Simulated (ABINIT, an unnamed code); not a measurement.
# WO3 (Pm-3m): one start, several treatments of the self-energy, part 2 of 2

Wanted: the gap of WO3 (Pm-3m) under several approximations, with cost.

ABINIT 10.8.3; LDA and many-body steps on it, plane waves. Known limits of the many-body steps: not at the basis limit; no spin-orbit coupling; coarse k mesh.

So far. Step 4 (G0W0, Godby-Needs plasmon pole): The gap on the mesh goes from 0.54 eV to 1.61 eV, a correction of +1.07 eV. Step 5 (G0W0, Engel-Farid plasmon pole): Against G0W0 in ABINIT (4×4×4 mesh, 52 bands, screening to 114.3 eV, Godby-Needs plasmon pole), the gap moves by −0.025 eV.

### Step 6. G0W0, Hybertsen-Louie plasmon pole

Level of this step: G0W0 on LDA, plane waves, norm-conserving pseudopotentials (ABINIT).

Input file run.abi:

```
acell 3*1.0 Angstrom
rprim 
  3.806204750000 0.000000000000 0.000000000000
  0.000000000000 3.806204750000 0.000000000000
  0.000000000000 0.000000000000 3.806204750000
ntypat 2
znucl 74 8
natom 4
typat 1 2 2 2
xred 
  0.000000000000 0.000000000000 0.000000000000
  0.000000000000 0.000000000000 0.500000000000
  0.000000000000 0.500000000000 0.000000000000
  0.500000000000 0.000000000000 0.000000000000
pp_dirpath "pseudos"
pseudos "W.upf, O.upf"
ecut 36
ngkpt 4 4 4
nshiftk 1
shiftk 0 0 0
kptopt 1
chksymbreak 0
istwfk *1
occopt 1
irdwfk 1
optdriver 4
nband 52
gwcalctyp 0
ecutsigx 36
symsigma 1
nkptgw 2
kptgw 
  0.5000000000 0.5000000000 0.5000000000
  0.0000000000 0.0000000000 0.0000000000
bdgw 
  14 19
  14 19
ecuteps 4.2
irdscr 1
ppmodel 2
indata_prefix "in"
outdata_prefix "out"
tmpdata_prefix "tmp"
```

The run is started by

```bash
$ OMP_NUM_THREADS=1 mpirun -n 4 abinit run.abi > log
```

Log:

```text
.Version 10.8.3 of ABINIT. v10.8.2 released Aug 2026.

 Symmetries : space group Pm -3 m (#221); Bravais cP (primitive cubic)
[... echo of the input left out ...]
== DATASET  1 ==================================================================
-   mpi_nproc: 4, omp_nthreads: 1 (-1 if OMP is not activated)

--- !DatasetInfo
iteration_state: {dtset: 1, }
dimensions: {natom: 4, nkpt: 10, mband: 52, nsppol: 1, nspinor: 1, nspden: 1, mpw: 3887, }
cutoff_energies: {ecut:  36.0, pawecutdg:  -1.0, }
[...]
Band     E0 <VxcDFT>   SigX SigC(E0)      Z dSigC/dE  Sig(E)    E-E0       E
[...]
18   4.007 -16.564 -11.423  -3.347   0.858  -0.165 -15.025   1.539   5.545
       19   4.007 -16.564 -11.423  -3.347   0.858  -0.165 -15.025   1.539   5.545

== END DATASET(S) ==============================================================
================================================================================

 -outvars: echo values of variables after computation  --------
           etotal      0.0000000000E+00
            nband          52
             nkpt          10
          spgroup         221
 [... the other variables as echoed above ...]

 Calculation completed.
```

This step gave:

```
G0W0 gap on the points computed              : 2.047 eV
starting gap on the mesh                     : 0.5376 eV
k of the valence top                         : 0.5, 0.5, 0.5
k of the conduction bottom                   : 0, 0, 0
least direct G0W0 gap on the computed points : 3.165 eV
```

Against G0W0 in ABINIT (4×4×4 mesh, 52 bands, screening to 114.3 eV, Godby-Needs plasmon pole), the gap moves by +0.436 eV.

### Step 7. One-shot Hartree-Fock

This step: one-shot Hartree-Fock on LDA, plane waves, norm-conserving pseudopotentials.

run.abi: that of step 6 with these lines changed.

```diff
@@ -26,4 +26,4 @@
 optdriver 4
-nband 52
-gwcalctyp 0
+nband 20
+gwcalctyp 5
 ecutsigx 36
@@ -37,5 +37,4 @@
   14 19
-ecuteps 4.2
-irdscr 1
-ppmodel 2
+ixc_sigma 40
+fftgw 31
 indata_prefix "in"
```

Log:

```text
.Version 10.8.3 of ABINIT. v10.8.2 released Aug 2026.

 Symmetries : space group Pm -3 m (#221); Bravais cP (primitive cubic)
[... echo of the input left out ...]
== DATASET  1 ==================================================================
-   mpi_nproc: 4, omp_nthreads: 1 (-1 if OMP is not activated)

--- !DatasetInfo
iteration_state: {dtset: 1, }
dimensions: {natom: 4, nkpt: 10, mband: 20, nsppol: 1, nspinor: 1, nspden: 1, mpw: 3887, }
cutoff_energies: {ecut:  36.0, pawecutdg:  -1.0, }
[...]
Band     E0 <VxcDFT>   SigX SigC(E0)      Z dSigC/dE  Sig(E)    E-E0       E
[...]
18   4.007 -16.564 -11.423   0.000   1.000   0.000 -11.423   5.140   9.147
       19   4.007 -16.564 -11.423   0.000   1.000   0.000 -11.423   5.140   9.147

== END DATASET(S) ==============================================================
================================================================================

 -outvars: echo values of variables after computation  --------
           etotal      0.0000000000E+00
            nband          20
             nkpt          10
          spgroup         221
 [... the other variables as echoed above ...]

 Calculation completed.
```

Numbers from this step:

* quasiparticle gap on the points computed: 10.72 eV
* starting gap on the mesh: 0.5376 eV
* k of the valence top: 0.5, 0.5, 0.5
* k of the conduction bottom: 0, 0, 0
* least direct quasiparticle gap on the computed points: 11.70 eV

Against G0W0 in ABINIT (4×4×4 mesh, 52 bands, screening to 114.3 eV, Godby-Needs plasmon pole), the gap moves by +9.105 eV.

### Step 8. Side by side

| run | mesh | bands | screening cutoff (eV) | DFT gap (eV) | gap on the mesh (eV) | direct (eV) | ε∞ used |
| --- | --- | --- | --- | --- | --- | --- | --- |
| G0W0, Godby-Needs plasmon pole | 4×4×4 | 52 | 114.3 | 0.538 | 1.611 | 2.765 | 16.51 |
| G0W0, Engel-Farid plasmon pole | 4×4×4 | 52 | 114.3 | 0.538 | 1.586 | 2.757 | 16.51 |
| G0W0, Hybertsen-Louie plasmon pole | 4×4×4 | 52 | 114.3 | 0.538 | 2.047 | 3.165 | 16.51 |
| one-shot Hartree-Fock | 4×4×4 | - | - | 0.538 | 10.716 | 11.697 | - |

### Step 9. Summary of results

```
G0W0, Godby-Needs plasmon pole     : 1.611 eV
G0W0, Engel-Farid plasmon pole     : 1.586 eV
G0W0, Hybertsen-Louie plasmon pole : 2.047 eV
one-shot Hartree-Fock              : 10.716 eV
known limits                       : not at the basis limit; no spin-orbit coupling; coarse k mesh
```

In words: G0W0, Engel-Farid plasmon pole: −0.025 eV against G0W0, Godby-Needs plasmon pole. G0W0, Hybertsen-Louie plasmon pole: +0.436 eV against G0W0, Godby-Needs plasmon pole. One-shot Hartree-Fock: +9.105 eV against G0W0, Godby-Needs plasmon pole. Bare exchange alone opens the gap to 10.72 eV; against G0W0, correlation takes back 9.11 eV. Bands and cutoff are finite, so the gap is not at the basis limit. The miss can reach some tenths of an eV and take either sign; the mesh is an error of its own. In the G0W0 runs levels were corrected at 2 k points alone, so a gap called «on the mesh» is the least over those, and an edge elsewhere would be missed. The 4×4×4 mesh is coarse for this cell, which bears on the long-range parts of exchange and screening. The many-body steps are scalar-relativistic: spin-orbit coupling is not in them.

[Paths, hosts, dates, memory and timing lines, banners, echoed tables and standing remarks are left out of the program output.]

[Logs are printed without paths, hosts, clocks, repeated set-up lines and the standing remarks that a program may print on its own settings, such as how far it seeks lower states.]

[Runs of the session that timed out or met a known fault of the program may be left out.]

[Hosts, paths, dates, database ids (printed as entryN), source tags and the programs' standing remarks are cut or masked in the printed files.]

[G0W0 gaps are taken among the corrected bands and points alone; a level outside them can change the order at an edge.]

[Where the unnamed code stands beside ABINIT at settings called matched, ABINIT's density can come from a denser mesh and the files from another edition; pairs whose starting gaps differed by over 0.03 eV were left out, so agreement reads better than it is.]
